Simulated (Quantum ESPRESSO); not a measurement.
# SiC (Moissanite 3C): potentials for phonons, part 2 of 3

Wanted: the same phonon run on SiC (Moissanite 3C) at several levels.

Quantum ESPRESSO 7.5; DFT LDA, scalar-relativistic, plane waves, PseudoDojo norm-conserving pseudopotentials.

So far. Step 2 (A probe with smearing): A gap of 1.3 eV opens on this mesh, so the crystal is taken as an insulator; the start stands at -5.2 GPa. Step 4 (Self-consistent run for the response): The cell stands at -0.056 GPa, close enough for phonons. The relaxed cell has a = 4.324 Å (conventional setting).

### 5. Linear response at Γ

At q = 0 one unit cell holds all displacements; symmetry groups them into irreducible representations that are solved one by one. The response to a field gives ε∞ and the Born charges, which polar modes need.

Input file ph.in:

```
phonons
&inputph
   prefix = 'x'
   outdir = './tmp'
   fildyn = 'g.dyn'
   tr2_ph = 1.0d-18
   epsil = .true.
/
0.000000000000 0.000000000000 0.000000000000
```

Command:

```bash
$ OMP_NUM_THREADS=1 mpirun -n 4 ph.x -nk 4 -in ph.in > ph.out
```

The log of the run:

```text
[banners, grids, parts of the stress and lines that vanish by symmetry left out]
[banner, memory and clock lines left out]
Program PHONON v.7.5

     ./tmp/x.save/

     IMPORTANT: XC functional enforced from input :
     Exchange-correlation= PW
                           (   1   4   0   0   0   0   0)
     Any further DFT definition will be discarded
     Please, verify this is what you really want

     G-vector sticks info

     Reading collected, re-writing distributed wavefunctions in ./tmp/

     Number and degeneracy of irreps per q-point
       N         xq(1)         xq(2)         xq(3)   N irreps
       1   0.000000000   0.000000000   0.000000000       2
        3   3

     Calculation of q =    0.0000000   0.0000000   0.0000000

     phonons

     bravais-lattice index     =            0
     lattice parameter (alat)  =       5.7776  a.u.
     unit-cell volume          =     136.3742 (a.u.)^3
     number of atoms/cell      =            2
     number of atomic types    =            2
     kinetic-energy cut-off    =      74.0000  Ry
     charge density cut-off    =     296.0000  Ry
     convergence threshold     =      1.0E-18
     beta                      =       0.7000
     number of iterations used =            4
     Exchange-correlation= PW
                           (   1   4   0   0   0   0   0)

     celldm(1)=    5.77762  celldm(2)=    0.00000  celldm(3)=    0.00000
     celldm(4)=    0.00000  celldm(5)=    0.00000  celldm(6)=    0.00000

     crystal axes: (cart. coord. in units of alat)
               a(1) = (  0.0000  0.7071  0.7071 )
               a(2) = (  0.7071  0.0000  0.7071 )
               a(3) = (  0.7071  0.7071  0.0000 )

     reciprocal axes: (cart. coord. in units 2 pi/alat)
               b(1) = ( -0.7071  0.7071  0.7071 )
               b(2) = (  0.7071 -0.7071  0.7071 )
               b(3) = (  0.7071  0.7071 -0.7071 )

     Atoms inside the unit cell:

     Cartesian axes

     site n.  atom      mass           positions (alat units)
        1  Si     28.0850   tau(    1) = (    0.00000    0.00000    0.00000  )
        2  C      12.0110   tau(    2) = (    0.35355    0.35355    0.35355  )

     Computing dynamical matrix for
                    q = (   0.0000000   0.0000000   0.0000000 )

     25 Sym.Ops. (with q -> -q+G )

     G cutoff =  250.2823  (  11791 G-vectors)     FFT grid: ( 32, 32, 32)
     number of k points=    47
                       cart. coord. in units 2pi/alat
        k(    1) = (   0.0000000   0.0000000   0.0000000), wk =   0.0020000
        k(    2) = (   0.0707107   0.0707107  -0.0707107), wk =   0.0160000
        k(    3) = (   0.1414214   0.1414214  -0.1414214), wk =   0.0160000
        [... further k-points left out ...]

     PseudoPot. # 1 for Si read from file:
     ./pseudo/Si.upf
     Pseudo is Norm-conserving + core correction, Zval =  4.0
     Using radial grid of 1510 points,  6 beta functions with:
                l(1) =   0
                l(2) =   0
                l(3) =   1
                l(4) =   1
                l(5) =   2
                l(6) =   2

     PseudoPot. # 2 for C  read from file:
     ./pseudo/C.upf
     Pseudo is Norm-conserving + core correction, Zval =  4.0
     Using radial grid of 1234 points,  4 beta functions with:
                l(1) =   0
                l(2) =   0
                l(3) =   1
                l(4) =   1

     Mode symmetry, T_d (-43m)  point group:

     Electric field:
     Dielectric constant
     Born effective charges as d Force / d E

     Atomic displacements:
     There are    2 irreducible representations

     Representation     1      3 modes -  To be done

     Representation     2      3 modes -  To be done

     Alpha used in Ewald sum =   2.8000

     Electric Fields Calculation

      iter #   1   av.it.:   6.9
      thresh= 1.000E-02 alpha_mix =  0.700 |ddv_scf|^2 =  1.096E-07

      iter #   2   av.it.:  11.3
      thresh= 3.310E-05 alpha_mix =  0.700 |ddv_scf|^2 =  1.083E-09

      iter #   3   av.it.:  11.5
      thresh= 3.291E-06 alpha_mix =  0.700 |ddv_scf|^2 =  5.759E-11

      iter #   4   av.it.:  11.7
      thresh= 7.589E-07 alpha_mix =  0.700 |ddv_scf|^2 =  3.952E-13

      iter #   5   av.it.:  11.0
      thresh= 6.287E-08 alpha_mix =  0.700 |ddv_scf|^2 =  5.424E-15

      iter #   6   av.it.:  10.8
      thresh= 7.365E-09 alpha_mix =  0.700 |ddv_scf|^2 =  8.515E-17

      iter #   7   av.it.:  11.5
      thresh= 9.228E-10 alpha_mix =  0.700 |ddv_scf|^2 =  2.499E-20

     End of electric fields calculation

          Dielectric constant in cartesian axis

          (       6.905350180       0.000000000       0.000000000 )
          (      -0.000000000       6.905350180      -0.000000000 )
          (       0.000000000      -0.000000000       6.905350180 )

          Effective charges (d Force / dE) in cartesian axis without acoustic sum rule applied (asr)

           atom    1  Si    Mean Z*:        2.72103
      Ex  (        2.72103        0.00000        0.00000 )
      Ey  (       -0.00000        2.72103        0.00000 )
      Ez  (       -0.00000        0.00000        2.72103 )
           atom    2  C     Mean Z*:       -2.72836
      Ex  (       -2.72836        0.00000        0.00000 )
      Ey  (        0.00000       -2.72836        0.00000 )
      Ez  (        0.00000        0.00000       -2.72836 )

          Effective charges Sum: Mean:       -0.00733
             -0.00733        0.00000        0.00000
              0.00000       -0.00733        0.00000
              0.00000        0.00000       -0.00733

          Effective charges (d Force / dE) in cartesian axis with asr applied:
           atom    1  Si    Mean Z*:        2.72469
      E*x (        2.72469       -0.00000       -0.00000 )
      E*y (       -0.00000        2.72469       -0.00000 )
      E*z (       -0.00000       -0.00000        2.72469 )
           atom    2  C     Mean Z*:       -2.72469
      E*x (       -2.72469        0.00000        0.00000 )
      E*y (        0.00000       -2.72469        0.00000 )
      E*z (        0.00000        0.00000       -2.72469 )

     Representation #   1 modes #   1   2   3

     Self-consistent Calculation

      iter #   1   av.it.:   7.4
      thresh= 1.000E-02 alpha_mix =  0.700 |ddv_scf|^2 =  3.054E-07

      iter #   2   av.it.:  11.8
      thresh= 5.527E-05 alpha_mix =  0.700 |ddv_scf|^2 =  3.119E-09

      iter #   3   av.it.:  11.8
      thresh= 5.585E-06 alpha_mix =  0.700 |ddv_scf|^2 =  6.807E-11

      iter #   4   av.it.:  11.9
      thresh= 8.250E-07 alpha_mix =  0.700 |ddv_scf|^2 =  3.542E-13

      iter #   5   av.it.:  11.4
      thresh= 5.952E-08 alpha_mix =  0.700 |ddv_scf|^2 =  7.041E-15

      iter #   6   av.it.:  11.6
      thresh= 8.391E-09 alpha_mix =  0.700 |ddv_scf|^2 =  3.756E-17

      iter #   7   av.it.:  11.5
      thresh= 6.129E-10 alpha_mix =  0.700 |ddv_scf|^2 =  2.889E-19

     End of self-consistent calculation

     Convergence has been achieved

     Representation #   2 modes #   4   5   6

     Self-consistent Calculation

      iter #   1   av.it.:   5.9
      thresh= 1.000E-02 alpha_mix =  0.700 |ddv_scf|^2 =  8.871E-09

      iter #   2   av.it.:  11.6
      thresh= 9.419E-06 alpha_mix =  0.700 |ddv_scf|^2 =  4.096E-10

      iter #   3   av.it.:  11.5
      thresh= 2.024E-06 alpha_mix =  0.700 |ddv_scf|^2 =  1.471E-11

      iter #   4   av.it.:  11.7
      thresh= 3.835E-07 alpha_mix =  0.700 |ddv_scf|^2 =  9.533E-14

      iter #   5   av.it.:  11.8
      thresh= 3.088E-08 alpha_mix =  0.700 |ddv_scf|^2 =  2.477E-15

      iter #   6   av.it.:  12.0
      thresh= 4.977E-09 alpha_mix =  0.700 |ddv_scf|^2 =  7.304E-18

      iter #   7   av.it.:  11.5
      thresh= 2.703E-10 alpha_mix =  0.700 |ddv_scf|^2 =  2.281E-19

     End of self-consistent calculation

     Convergence has been achieved

     Number of q in the star =    1
     List of q in the star:
          1   0.000000000   0.000000000   0.000000000

          Dielectric constant in cartesian axis

          (       6.905350180       0.000000000       0.000000000 )
          (      -0.000000000       6.905350180      -0.000000000 )
          (       0.000000000      -0.000000000       6.905350180 )

          Effective charges (d Force / dE) in cartesian axis without acoustic sum rule applied (asr)

           atom    1  Si    Mean Z*:        2.72103
      Ex  (        2.72103        0.00000        0.00000 )
      Ey  (       -0.00000        2.72103        0.00000 )
      Ez  (       -0.00000        0.00000        2.72103 )
           atom    2  C     Mean Z*:       -2.72836
      Ex  (       -2.72836        0.00000        0.00000 )
      Ey  (        0.00000       -2.72836        0.00000 )
      Ez  (        0.00000        0.00000       -2.72836 )

          Effective charges Sum: Mean:       -0.00733
             -0.00733        0.00000        0.00000
              0.00000       -0.00733        0.00000
              0.00000        0.00000       -0.00733

          Effective charges (d Force / dE) in cartesian axis with asr applied:
           atom    1  Si    Mean Z*:        2.72469
      E*x (        2.72469       -0.00000       -0.00000 )
      E*y (       -0.00000        2.72469       -0.00000 )
      E*z (       -0.00000       -0.00000        2.72469 )
           atom    2  C     Mean Z*:       -2.72469
      E*x (       -2.72469        0.00000        0.00000 )
      E*y (        0.00000       -2.72469        0.00000 )
      E*z (        0.00000        0.00000       -2.72469 )

     Diagonalizing the dynamical matrix

     q = (    0.000000000   0.000000000   0.000000000 )

 **************************************************************************
     freq (    1) =      -0.057434 [THz] =      -1.915804 [cm-1]
     freq (    2) =      -0.057434 [THz] =      -1.915804 [cm-1]
     freq (    3) =      -0.057434 [THz] =      -1.915804 [cm-1]
     freq (    4) =      23.958910 [THz] =     799.183221 [cm-1]
     freq (    5) =      23.958910 [THz] =     799.183221 [cm-1]
     freq (    6) =      23.958910 [THz] =     799.183221 [cm-1]
 **************************************************************************

     Mode symmetry, T_d (-43m)  point group:

     freq (   1-   3) =         -1.9  [cm-1]   --> T_2  G_15 P_4   I+R
     freq (   4-   6) =        799.2  [cm-1]   --> T_2  G_15 P_4   I+R
```

It took 15 s on 4 MPI ranks of Intel Xeon 6975P-C (Granite Rapids), shared host; 58 s of CPU time.

Numbers from this step:

```
miss of the charge sum rule                                       : 0.007330 e
largest acoustic frequency at the zone centre before the sum rule : -1.92 cm⁻¹
highest optical zone-centre mode (no LO-TO term)                  : 799.2 cm⁻¹
lowest optical zone-centre mode                                   : 799.2 cm⁻¹
mean high-frequency dielectric constant                           : 6.905
largest Born charge in size (third of the trace)                  : 2.728 e
```

Born charge (rows field, columns displacement), before the sum rule (e), principal values of the symmetric part by kind of site:

| atom | atoms with these values | low | middle | high | mean |
| --- | --- | --- | --- | --- | --- |
| Si1 | 1 | 2.72 | 2.72 | 2.72 | 2.72 |
| C2 | 1 | -2.73 | -2.73 | -2.73 | -2.73 |

In full for Si1:

```
2.72 0.00 0.00
0.00 2.72 0.00
0.00 0.00 2.72
```

High-frequency dielectric tensor:

```
6.91 0.00 0.00
0.00 6.91 0.00
0.00 0.00 6.91
```

The acoustic modes at Γ come out as far as 1.9 cm⁻¹ from zero, where they should vanish, a small numerical error; the Born charges miss their sum rule by 0.0073 e, which is good.

### 6. Zone-centre analysis

A rigid shift of the crystal must cost nothing, but grids and finite bases break this; the acoustic sum rule is imposed before the matrix is diagonalised again. With Born charges the intensities follow, and the static dielectric tensor.

Input file dynmat.in:

```
&input
   fildyn = 'g.dyn'
   asr = 'simple'
   fileig = 'dynmat.eig'
   lperm = .true.
/
```

Command:

```bash
$ dynmat.x -in dynmat.in > dynmat.out
```

The log of the run:

```text
[banner, memory and clock lines left out]
Program DYNMAT v.7.5

     Reading Dynamical Matrix from file g.dyn
     ...Force constants read
     ...epsilon and Z* read
     A direction for q was not specified:TO-LO splitting will be absent

     Polarizability (A^3 units)
     multiply by 0.336876 for Clausius-Mossotti correction
         9.496675   -0.000000    0.000000
         0.000000    9.496675   -0.000000
         0.000000   -0.000000    9.496675

     IR activities are in (D/A)^2/amu units

# mode   [cm-1]    [THz]      IR
    1      0.00    0.0000    0.0000
    2      0.00    0.0000    0.0000
    3      0.00    0.0000    0.0000
    4    799.19   23.9591   20.3588
    5    799.19   23.9591   20.3588
    6    799.19   23.9591   20.3588

Electronic dielectric permittivity tensor (relative, adimensional)
         6.905350   -0.000000    0.000000
         0.000000    6.905350   -0.000000
         0.000000   -0.000000    6.905350

 ... with zone-center polar mode contributions
        10.269444    0.000000    0.000000
         0.000000   10.269444   -0.000000
         0.000000   -0.000000   10.269444
```

Elapsed: 0.72 s, on 1 thread.

This step gave:

* mean static dielectric constant: 10.27

Unit eigenvectors of the mass-weighted matrix after the sum rule; no LO-TO term. The modes at Γ (shares of kinetic energy by element, %):

| mode | frequency (cm⁻¹) | symmetry | Si % | C % |
| --- | --- | --- | --- | --- |
| 1 | 0.0 | acoustic | 70 | 30 |
| 2 | 0.0 | acoustic | 70 | 30 |
| 3 | 0.0 | acoustic | 70 | 30 |
| 4 | 799.2 | T2 | 30 | 70 |
| 5 | 799.2 | T2 | 30 | 70 |
| 6 | 799.2 | T2 | 30 | 70 |

Displacements in mode 4 (799.2 cm⁻¹), the largest set to 1:
```
Si1  0.18 -0.43  0.28
C2  -0.42  1.00 -0.65
```

Degenerate modes summed, no LO-TO term. Infrared lines, with heights relative to the strongest:

| position (cm⁻¹) | lines merged | label | IR intensity, relative |
| --- | --- | --- | --- |
| 799 | 3 | T2 | 100 |

Static dielectric tensor (ions relaxed, fixed cell):

```
10.27  0.00  0.00
 0.00 10.27  0.00
 0.00  0.00 10.27
```

The rule moves no optical mode by more than 0.1 cm⁻¹.

### 7. The LO-TO splitting (1 0 0)

A longitudinal polar mode sets up a macroscopic field that stiffens it; the term hangs on the direction from which q goes to zero.

Input file dynmat.in:

```
&input
   fildyn = 'g.dyn'
   asr = 'simple'
   fileig = 'dynmat.eig'
   q(1) = 1.0
   q(2) = 0.0
   q(3) = 0.0
/
```

Command:

```bash
$ dynmat.x -in dynmat.in > dynmat.out
```

The log of the run:

```text
[banner, memory and clock lines left out]
Program DYNMAT v.7.5

     Reading Dynamical Matrix from file g.dyn
     ...Force constants read
     ...epsilon and Z* read

     Polarizability (A^3 units)
     multiply by 0.336876 for Clausius-Mossotti correction
         9.496675   -0.000000    0.000000
         0.000000    9.496675   -0.000000
         0.000000   -0.000000    9.496675

     IR activities are in (D/A)^2/amu units

# mode   [cm-1]    [THz]      IR
    1     -0.00   -0.0000    0.0000
    2     -0.00   -0.0000    0.0000
    3      0.00    0.0000    0.0000
    4    799.19   23.9591   20.3588
    5    799.19   23.9591   20.3588
    6    974.61   29.2181   20.3588
```

Run time: 0.71 s. Hardware: 1 thread.

Read from the output:

- highest mode moved by the LO-TO term: 974.6 cm⁻¹

Zone-centre frequencies as printed; negative means imaginary. Modes:

| mode | frequency (cm⁻¹) |
| --- | --- |
| 1 | 0 |
| 2 | 0 |
| 3 | 0 |
| 4 | 799.2 |
| 5 | 799.2 |
| 6 | 974.6 |

The field moves one mode, from 799 to 975 cm⁻¹; the others stay.

### 8. Relaxing the cell and atoms, LDA, GBRV ultrasoft

Each level has its own equilibrium cell, and frequencies belong to that cell.

The potential files change with the level, under the same file names as before.

This step: DFT LDA, scalar-relativistic, plane waves, GBRV ultrasoft pseudopotentials (Quantum ESPRESSO 7.5).

Input file relax.in:

```
&control
   calculation = 'vc-relax'
   prefix = 'x'
   outdir = './tmp'
   pseudo_dir = './pseudo'
   tprnfor = .true.
   tstress = .true.
   forc_conv_thr = 2.0d-05
   etot_conv_thr = 1.0d-07
   nstep = 40
/
&system
   ibrav = 0
   nat = 2
   ntyp = 2
   ecutwfc = 45.0
   ecutrho = 270.0
   occupations = 'fixed'
   nbnd = 6
/
&electrons
   conv_thr = 1.0d-11
   mixing_beta = 0.7
   electron_maxstep = 100
/
&ions
/
&cell
   press_conv_thr = 0.2
/
ATOMIC_SPECIES
 Si     28.0850  Si.upf
 C      12.0110  C.upf
CELL_PARAMETERS angstrom
     0.000000000    2.161898294    2.161898294
     2.161898294    0.000000000    2.161898294
     2.161898294    2.161898294    0.000000000
ATOMIC_POSITIONS crystal
 Si     0.000000000   0.000000000   0.000000000
 C      0.250000000   0.250000000   0.250000000
K_POINTS automatic
 10 10 10 0 0 0
```

Command:

```bash
$ OMP_NUM_THREADS=1 mpirun -n 4 pw.x -nk 4 -in relax.in > relax.out
```

The log of the run:

```text
[banners, grids, parts of the stress and lines that vanish by symmetry left out]
[banner, memory and clock lines left out]
Program PWSCF v.7.5

[...]
kinetic-energy cutoff     =      45.0000  Ry
     charge density cutoff     =     270.0000  Ry
     scf convergence threshold =      1.0E-11
[...]
energy convergence thresh.=      1.0E-07
     force convergence thresh. =      2.0E-05
     press convergence thresh. =      2.0E-01
     Exchange-correlation= SLA  PZ   NOGX NOGC
                           (   1   1   0   0   0   0   0)
[...]
24 Sym. Ops. (no inversion) found
[...]
number of k points=    47
[...]
c_bands:  1 eigenvalues not converged
[...]
End of self-consistent calculation
[...]
highest occupied, lowest unoccupied level (ev):     9.5159   10.8143
!    total energy              =     -21.20048440 Ry
[...]
charge density cutoff     =     270.0000  Ry
     scf convergence threshold =      1.0E-13
[...]
press convergence thresh. =      2.0E-01
     Exchange-correlation= SLA  PZ   NOGX NOGC
                           (   1   1   0   0   0   0   0)
[...]
24 Sym. Ops. (no inversion) found
[...]
number of k points=    47
[...]
c_bands:  1 eigenvalues not converged
[...]
End of self-consistent calculation
[...]
highest occupied, lowest unoccupied level (ev):     9.4774   10.7783
!    total energy              =     -21.20049932 Ry
[...]
convergence has been achieved in  14 iterations
[...]
atom    1 type  1   force =    -0.00000000   -0.00000000   -0.00000000
     atom    2 type  2   force =    -0.00000000    0.00000000    0.00000000
     Total force =     0.000000     Total SCF correction =     0.000000
[...]
total   stress  (Ry/bohr**3)                   (kbar)     P=        0.02
[...]
XML data file, charge density, pseudopotentials, collected wavefunctions
```

Run time: 5.2 s. Hardware: 4 MPI ranks.

Relaxation path:

| step | energy less that of the first step (eV) | largest force (eV/Å) | pressure (GPa) | volume (Å³) |
| --- | --- | --- | --- | --- |
| 1 | 0.0000 | 0.0000 | 0.70 | 20.21 |
| 2 | -0.0002 | 0.0000 | -0.12 | 20.28 |
| 3 | -0.0002 | 0.0000 | 0.00 | 20.27 |
| 4 | -0.0002 | 0.0000 | 0.00 | 20.27 |
| 5 | -0.0002 | 0.0000 | 0.00 | 20.27 |

| conventional cell, symmetrised | before | after | change |
| --- | --- | --- | --- |
| a (Å) | 4.324 | 4.328 | +0.1 % |
| b (Å) | 4.324 | 4.328 | +0.1 % |
| c (Å) | 4.324 | 4.328 | +0.1 % |
| volume (Å³/atom) | 10.10 | 10.14 | +0.3 % |

The relaxed structure:

```
CELL_PARAMETERS angstrom
0.00000 2.16409 2.16409
2.16409 0.00000 2.16409
2.16409 2.16409 0.00000
ATOMIC_POSITIONS crystal
Si 0.00000 0.00000 0.00000
C 0.25000 0.25000 0.25000
```

Read from the output:

| Quantity | Value |
| --- | --- |
| volume per atom | 10.14 Å³ |
| pressure | 0.002 GPa |
| gap on the k-mesh | 1.301 eV |

The volume changes by +0.3 % from the cell with which this run began.

(Continued in part 3 of 3.)

[Host names and launcher messages were left out of these logs when they were recorded.]

[Logs are printed without paths, hosts, clocks, repeated set-up lines and the standing remarks that a program may print on its own settings, such as how far it seeks lower states.]

[Hosts, paths, dates, database ids (printed as entryN), source tags and the programs' standing remarks are cut or masked in the printed files.]
